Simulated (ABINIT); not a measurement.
SiC (P6_3mc), treated twice.

Symmetry: P6_3mc, No. 186, hexagonal system. Conventional cell: a = 3.076 Å, b = 3.076 Å, c = 10.071 Å, α = 90.00°, β = 90.00°, γ = 120.00°. Si has 4 C at 1.88 to 1.89 Å nearest. Nearest to Si lie 4 C at 1.88 to 1.89 Å. C has 4 Si at 1.88 to 1.89 Å nearest. C has 4 Si at 1.88 to 1.89 Å nearest. Farther neighbours are not listed.

```xyz
8
Lattice="3.0757 0.0000 0.0000 -1.5378 2.6636 0.0000 0.0000 0.0000 10.0706" Properties=species:S:1:pos:R:3 pbc="T T T"
Si    1.5378    0.8879    9.4447
Si    0.0000    1.7758    4.4094
Si    0.0000    0.0000    6.9275
Si    0.0000    0.0000    1.8922
C     1.5378    0.8879    7.5510
C     0.0000    1.7758    2.5157
C     0.0000    0.0000    5.0400
C     0.0000    0.0000    0.0046
```

The cell and positions are those that the Materials Project relaxed with its own functionals (PBE, PBE+U or r2SCAN), kept fixed.

The first (ABINIT, G0W0 on PBE, norm-conserving files, 3×3×2 mesh, 142 bands, screening to 130.6 eV, Godby-Needs plasmon pole) moved the gap on the mesh from 3.01 eV to 3.62 eV.

Q: What gap does the second give (ABINIT, evGW on PBE, norm-conserving files, 3×3×2 mesh, 142 bands, screening to 130.6 eV, Godby-Needs plasmon pole, carried to self-consistency)?

3.77 eV, that is +0.15 eV from the first. Updating W too weakens the screening and widens the gap further.

A denser mesh or path gives a starting gap of 2.23 eV: the GW mesh misses a band edge, so its gaps are not the fundamental one.

The 3×3×2 mesh is coarse for this cell, which bears on the long-range parts of exchange and screening.

Wall times in the study that this comes from, which may hold more runs than are used here (ABINIT, PBE, SiC, 8 atoms, cutoff 37 Ha), all on 4 MPI ranks of AMD EPYC 9R45 (Zen 5), shared host:

| run | k-mesh | bands | screening cutoff | frequencies | runs | wall time |
| --- | --- | --- | --- | --- | --- | --- |
| SCF | 6×6×2 | – | – | – | 1 | 11 s |
| states at fixed density | 3×3×2 | 156 | – | – | 1 | 37 s |
| screening | 3×3×2 | 142 | 4.8 Ha | plasmon pole | 1 | 15 s |
| G0W0 self-energy | 3×3×2 | 142 | 4.8 Ha | plasmon pole | 1 | 7.7 s |
| screening, one cycle | 3×3×2 | 142 | 4.8 Ha | plasmon pole | 4 | 7.2 to 9.6 s each |
| evGW self-energy, one cycle | 3×3×2 | 142 | 4.8 Ha | plasmon pole | 2 | 91 to 92 s each |

Each time is that of one step. Some steps read the files of earlier runs, which need not all be listed here.

[Paths, hosts, dates, memory and timing lines, banners, echoed tables and standing remarks are left out of the program output.]

[Logs are printed without paths, hosts, clocks, repeated set-up lines and the standing remarks that a program may print on its own settings, such as how far it seeks lower states.]

[Runs of the session that timed out or met a known fault of the program may be left out.]

[Hosts, paths, dates, database ids (printed as entryN), source tags and the programs' standing remarks are cut or masked in the printed files.]

[G0W0 gaps are taken among the corrected bands and points alone; a level outside them can change the order at an edge.]

[Where the unnamed code stands beside ABINIT at settings called matched, ABINIT's density can come from a denser mesh and the files from another edition; pairs whose starting gaps differed by over 0.03 eV were left out, so agreement reads better than it is.]
